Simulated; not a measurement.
Records of electronic-structure calculations.

```
! title: Lattice dynamics of LaTe (Fm-3m)
! method: DFT PBEsol, scalar-relativistic, plane waves, PAW; PAW set soft_1
! program: unnamed code
! settings of one run: cutoff 420 eV, 12×12×12 k-mesh, 4×4×4 q-mesh, Methfessel-Paxton occupations, smearing width 0.2 eV, PAW set soft 1
! cost: 4 runs, 10 min in all on 4 threads of Arm Neoverse V1, shared host (the runs of this entry)
! notes: With no gap, or one that is small against the smearing, the frequencies hang on the k mesh and the smearing, most of all near Kohn anomalies. The phonon runs are without spin polarisation, although the cell has an odd electron count. Spin-orbit coupling is left out, which can matter for the heavy elements here. The PAW files were made for PBE and serve the other functionals too. These are harmonic frequencies at zero temperature: anharmonic shifts, linewidths and thermal expansion are left out.
! space group after relaxation (within 0.01 Å): Fm-3m
! volume per atom: 32.6 Å³
! electronic character: no gap on this mesh
! highest optical mode at the zone centre (no LO-TO term): 156 cm⁻¹
! lowest optical zone-centre mode: 156 cm⁻¹
! lowest mode on the q mesh (acoustic modes at Γ apart): 30.5 cm⁻¹
! highest frequency on the path or at a solved wavevector: 156 cm⁻¹
! zero-point energy per atom: 19.1 meV
! heat capacity at 300 K: 24.4 J/(mol atoms K)
! vibrational entropy at 300 K: 45.3 J/(mol atoms K)
! Debye temperature (second moment): 204 K
! imaginary modes on the 4×4×4 q mesh: none
CELL_PARAMETERS angstrom
0.00000 3.19485 3.19485
3.19485 0.00000 3.19485
3.19485 3.19485 0.00000
ATOMIC_POSITIONS crystal
La 0.00000 0.00000 0.00000
Te 0.50000 0.50000 0.50000
```

[Logs are printed without paths, hosts, clocks, repeated set-up lines and the standing remarks that a program may print on its own settings, such as how far it seeks lower states.]

[Hosts, paths, dates, database ids (printed as entryN), source tags and the programs' standing remarks are cut or masked in the printed files.]
